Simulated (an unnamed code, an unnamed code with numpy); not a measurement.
# CdF2: band edges, effective masses and transport, part 3 of 3

How do electrons and holes move in CdF2? Find the band edges, their curvature and the transport coefficients against doping.

unnamed code; DFT LDA, scalar-relativistic, plane waves, PAW; PAW set soft_1.

So far, gap on the ground-state mesh (eV): step 2 (a first look on a coarse mesh) 2.83; step 3 (relaxing the structure) 2.99; step 5 (band mesh and path) 2.99; step 8 (effective masses) 2.99.

**9. Boltzmann transport at constant relaxation time**

Boltzmann transport with one relaxation time: doping only moves the chemical potential, and τ drops out of the Seebeck and Hall coefficients.

This step: DFT LDA, scalar-relativistic, plane waves, PAW; PAW set soft_1 (unnamed code with numpy post-processing).

This step gave:

| Quantity | Value |
| --- | --- |
| hole density-of-states mass at 300 K | 11.2 m_e, all valleys |
| electron density-of-states mass at 300 K | 0.37 m_e, all valleys; rough where light |
| gap used | 2.989 eV |

Rigid bands, constant relaxation time; rows that the mesh does not resolve are left out; x, y and z agree. Transport, by row, the first 40 of 46 rows:

| T (K) | doping (cm^-3, + holes) | mu - E_VBM (eV) | S x (uV/K) | sigma/tau x (1/(Ω m s)) | kappa_e/tau x (W/(m K s)) | S² sigma/tau x (W/(m K² s)) | R_H, B along z (cm³/C) | Lorenz number (1e-8 V²/K²) | conductivity mass (m_e) | minority/majority carriers | mean S with tau ~ 1/DOS (uV/K) |
| --- | --- | --- | --- | --- | --- | --- | --- | --- | --- | --- | --- |
| 300 | -1.00e21 | 3.832 | -11.8 | 5.68e19 | 4.17e14 | 7.85e9 | -0.00624 | 2.45 | 0.496 | 3.90e-65 | -5.7 |
| 300 | -3.00e20 | 3.396 | -26.3 | 1.97e19 | 1.41e14 | 1.37e10 | -0.0207 | 2.39 | 0.429 | 2.80e-57 | -12.9 |
| 300 | -1.00e20 | 3.19 | -52.4 | 7.03e18 | 4.89e13 | 1.93e10 | -0.0624 | 2.32 | 0.401 | 2.40e-53 | -36.9 |
| 300 | -3.00e19 | 3.075 | -106.8 | 2.19e18 | 1.40e13 | 2.50e10 | -0.208 | 2.13 | 0.386 | 6.70e-51 | -81.6 |
| 300 | -3.00e18 | 2.977 | -274.6 | 2.24e17 | 1.27e12 | 1.69e10 | -2.08 | 1.89 | 0.378 | 3.00e-48 | -233.6 |
| 300 | -1.00e18 | 2.945 | -366.6 | 7.46e16 | 4.17e11 | 1.00e10 | -6.23 | 1.86 | 0.377 | 3.10e-47 | -323.6 |
| 300 | -1.00e17 | 2.885 | -563.7 | 7.47e15 | 4.14e10 | 2.37e9 | -62.3 | 1.85 | 0.377 | 3.30e-45 | -519.8 |
| 300 | 1.00e17 | 0.2364 | 999.8 | 9.17e14 | 4.63e9 | 9.17e8 | 53.9 | 1.68 | 3.07 | 3.30e-45 | 941.7 |
| 300 | 1.00e18 | 0.1768 | 801.4 | 9.17e15 | 4.63e10 | 5.89e9 | 5.39 | 1.68 | 3.07 | 3.30e-47 | 743.3 |
| 300 | 3.00e18 | 0.1484 | 706.8 | 2.75e16 | 1.39e11 | 1.37e10 | 1.8 | 1.68 | 3.07 | 3.60e-48 | 648.7 |
| 300 | 1.00e19 | 0.1172 | 603.1 | 9.17e16 | 4.63e11 | 3.33e10 | 0.539 | 1.68 | 3.07 | 3.30e-49 | 545.1 |
| 300 | 3.00e19 | 0.0887 | 508.6 | 2.75e17 | 1.39e12 | 7.11e10 | 0.18 | 1.68 | 3.08 | 3.60e-50 | 450.7 |
| 300 | 1.00e20 | 0.0569 | 405.6 | 9.14e17 | 4.62e12 | 1.50e11 | 0.0539 | 1.68 | 3.08 | 3.20e-51 | 348.2 |
| 300 | 3.00e20 | 0.0267 | 312.8 | 2.73e18 | 1.38e13 | 2.67e11 | 0.0179 | 1.69 | 3.1 | 3.30e-52 | 256.9 |
| 300 | 1.00e21 | -0.0105 | 214.9 | 8.93e18 | 4.57e13 | 4.12e11 | 0.00534 | 1.71 | 3.16 | 2.30e-53 | 163.5 |
| 600 | -1.00e21 | 3.829 | -25.3 | 5.67e19 | 8.20e14 | 3.64e10 | -0.00624 | 2.41 | 0.497 | 2.00e-32 | -11.3 |
| 600 | -3.00e20 | 3.39 | -52.1 | 1.95e19 | 2.72e14 | 5.29e10 | -0.0208 | 2.32 | 0.433 | 3.20e-28 | -27.6 |
| 600 | -1.00e20 | 3.179 | -99 | 6.94e18 | 8.94e13 | 6.81e10 | -0.0624 | 2.15 | 0.406 | 5.80e-26 | -68.1 |
| 600 | -3.00e19 | 3.051 | -177 | 2.15e18 | 2.54e13 | 6.73e10 | -0.208 | 1.97 | 0.394 | 2.30e-24 | -141.1 |
| 600 | -1.00e19 | 2.974 | -262.7 | 7.23e17 | 8.20e12 | 4.99e10 | -0.624 | 1.89 | 0.39 | 3.10e-23 | -223 |
| 600 | -3.00e18 | 2.904 | -363 | 2.18e17 | 2.43e12 | 2.87e10 | -2.08 | 1.86 | 0.388 | 4.00e-22 | -321.5 |
| 600 | -1.00e18 | 2.845 | -456.7 | 7.27e16 | 8.05e11 | 1.52e10 | -6.24 | 1.85 | 0.388 | 3.70e-21 | -414.6 |
| 600 | -1.00e17 | 2.725 | -654.7 | 7.27e15 | 8.04e10 | 3.12e9 | -62.4 | 1.84 | 0.388 | 3.80e-19 | -612.3 |
| 600 | 1.00e17 | 0.5318 | 1076 | 7.46e14 | 5.74e9 | 8.64e8 | 61 | 1.28 | 3.78 | 3.80e-19 | 1030 |
| 600 | 1.00e18 | 0.4127 | 877.9 | 7.46e15 | 5.74e10 | 5.75e9 | 6.1 | 1.28 | 3.78 | 3.80e-21 | 832 |
| 600 | 3.00e18 | 0.3559 | 783.3 | 2.24e16 | 1.72e11 | 1.37e10 | 2.03 | 1.28 | 3.78 | 4.20e-22 | 737.3 |
| 600 | 1.00e19 | 0.2936 | 679.5 | 7.46e16 | 5.74e11 | 3.44e10 | 0.61 | 1.28 | 3.78 | 3.80e-23 | 633.6 |
| 600 | 3.00e19 | 0.2367 | 584.9 | 2.24e17 | 1.72e12 | 7.65e10 | 0.203 | 1.28 | 3.78 | 4.20e-24 | 539 |
| 600 | 1.00e20 | 0.1741 | 481.3 | 7.44e17 | 5.74e12 | 1.72e11 | 0.0611 | 1.29 | 3.79 | 3.80e-25 | 435.6 |
| 600 | 3.00e20 | 0.1162 | 387 | 2.22e18 | 1.72e13 | 3.33e11 | 0.0204 | 1.29 | 3.81 | 4.10e-26 | 341.7 |
| 600 | 1.00e21 | 0.05 | 284.5 | 7.27e18 | 5.69e13 | 5.88e11 | 0.00619 | 1.3 | 3.87 | 3.40e-27 | 240.8 |
| 900 | -3.00e20 | 3.381 | -76.6 | 1.93e19 | 3.87e14 | 1.13e11 | -0.0208 | 2.22 | 0.437 | 2.20e-18 | -43.9 |
| 900 | -1.00e20 | 3.16 | -137.1 | 6.83e18 | 1.25e14 | 1.28e11 | -0.0625 | 2.04 | 0.413 | 1.20e-16 | -97.5 |
| 900 | -3.00e19 | 3.012 | -224.8 | 2.10e18 | 3.61e13 | 1.06e11 | -0.208 | 1.91 | 0.402 | 2.60e-15 | -182.5 |
| 900 | -1.00e19 | 2.91 | -314.3 | 7.06e17 | 1.18e13 | 6.98e10 | -0.625 | 1.86 | 0.399 | 2.90e-14 | -270.4 |
| 900 | -3.00e18 | 2.811 | -416.1 | 2.12e17 | 3.53e12 | 3.68e10 | -2.08 | 1.84 | 0.398 | 3.50e-13 | -371.5 |
| 900 | -1.00e18 | 2.724 | -510.3 | 7.09e16 | 1.17e12 | 1.85e10 | -6.25 | 1.84 | 0.397 | 3.20e-12 | -465.4 |
| 900 | -1.00e17 | 2.544 | -708.4 | 7.09e15 | 1.17e11 | 3.56e9 | -62.5 | 1.84 | 0.397 | 3.20e-10 | -663.5 |
| 900 | 1.00e17 | 0.8495 | 1118 | 6.00e14 | 6.40e9 | 7.49e8 | 72.8 | 1.19 | 4.7 | 3.20e-10 | - |
| 900 | 1.00e18 | 0.6709 | 919.3 | 6.00e15 | 6.40e10 | 5.07e9 | 7.28 | 1.19 | 4.7 | 3.20e-12 | 880.4 |

Mean of the diagonal. The Seebeck coefficient by p-type doping:

| p-type doping (cm^-3) | 300 K (μV/K) | 600 K (μV/K) | 900 K (μV/K) |
| --- | --- | --- | --- |
| 1.0e17 | 1000 | 1076 | 1118 |
| 1.0e18 | 801 | 878 | 919 |
| 3.0e18 | 707 | 783 | 825 |
| 1.0e19 | 603 | 680 | 721 |
| 3.0e19 | 509 | 585 | 626 |
| 1.0e20 | 406 | 481 | 522 |
| 3.0e20 | 313 | 387 | 428 |
| 1.0e21 | 215 | 284 | 325 |

The density of states has structure finer than the step of the table below, so its rows give means over 0.25 eV, whole bins alone (the curve runs from -1.5 to 4.48 eV). Peaks (eV: height): -0.440: 15.4.

The density of states by energy, zero at the valence-band maximum; means over each step:

energy (eV), density of states (states/eV/cell) and a bar:
```
    -1.25        1.8 ######
    -1.00        1.2 ####
    -0.75        2.2 ########
    -0.50        8.6 ##############################
    -0.25        6.4 ######################
     0.00        1.3 #####
     0.25        0.0 
     0.50        0.0 
     0.75        0.0 
     1.00        0.0 
     1.25        0.0 
     1.50        0.0 
     1.75        0.0 
     2.00        0.0 
     2.25        0.0 
     2.50        0.0 
     2.75        0.0 
     3.00        0.0 
     3.25        0.0 
     3.50        0.1 
     3.75        0.1 
     4.00        0.1 
     4.25        0.1
```

Settings: bands on 14×14×14 points, 692 star functions (5 a point), sums on 90×90×90; no shift of the gap.

The thermal density-of-states mass of electrons, 0.37 mₑ, agrees with 0.37 mₑ from the curvature and the valley count.

**10. Results**

| Item | Value |
| --- | --- |
| gap | 2.989 eV, indirect |
| valence-band maximum | W |
| conduction-band minimum | Γ |
| electron masses (mₑ) | 0.369, 0.369, 0.369 |
| hole masses (mₑ) | 2.17, 2.17, 6.45 |
| hole valleys | 6 |
| Seebeck coefficient at 300 K, p-type 1e19 cm⁻³ (x, y, z) | 603, 603, 603 µV/K |

CdF2 has an indirect gap of 2.99 eV at this level, from W to Γ, with conductivity masses of 0.37 mₑ (from the curvature) for electrons and 2.8 mₑ for holes. The conduction valley is nearly isotropic. At 1e20 cm⁻³ and 300 K the power factor over τ is larger for holes, by a factor of 7.8; equal relaxation times are assumed, which favours heavy bands. Between 1e17 and 1e18 cm⁻³ the Seebeck coefficient of holes falls by 198 µV/K, the (k/e) ln 10 = 198 µV/K a decade of a non-degenerate gas. Semilocal functionals usually give gaps that are too small, and light masses that are too light along with them. Spin–orbit coupling is left out, which can shift and split bands of the heavier elements. The PAW files were made for PBE, whichever functional acts on the valence electrons. Heavy hole masses rest on level differences of a few meV, which the changing plane-wave count disturbs at this cutoff; they can be off by a quarter.

Measured cost of this study's runs, whether or not they are used above (unnamed code, LDA, CdF2, cutoff 420 eV), all on 4 threads of Arm Neoverse V1, shared host:

| run | atoms | k-mesh | q-mesh | dense mesh | runs | wall time |
| --- | --- | --- | --- | --- | --- | --- |
| SCF | 3 | 6×6×6 | – | – | 1 | 1 s |
| cell relaxation | 3 | 8×8×8 | – | – | 2 | 1.1 to 2.8 s each |
| SCF, dense-mesh levels and bands, from a saved state | 3 | 8×8×8 | – | 14×14×14 | 1 | 1.5 s |
| SCF and states at listed k-points, from a saved state | 3 | 8×8×8 | – | – | 3 | 0.68 to 2.1 s each |
| DFPT phonons | 3 | 8×8×8 | – | – | 1 | 12 s |
| DFPT phonons | 3 | 9×9×9 | 3×3×3 | – | 3 | 80 to 91 s each |
| SCF and states at listed k-points | 81 | 2×2×2 | – | – | 5 | 2.1 to 8.6 min each |
| SCF | 3 | 9×9×9 | – | – | 2 | 0.86 to 1.2 s each |
| SCF and states at listed k-points, from a saved state | 3 | 9×9×9 | – | – | 2 | 0.63 to 1.4 s each |

Each time is that of one step. Some steps read the files of earlier runs, which need not all be listed here.

[Launcher and loader lines and one remark on files are left out of these logs.]

[Logs are printed without paths, hosts, clocks, repeated set-up lines and the standing remarks that a program may print on its own settings, such as how far it seeks lower states.]

[Hosts, paths, dates, database ids (printed as entryN), source tags and the programs' standing remarks are cut or masked in the printed files.]
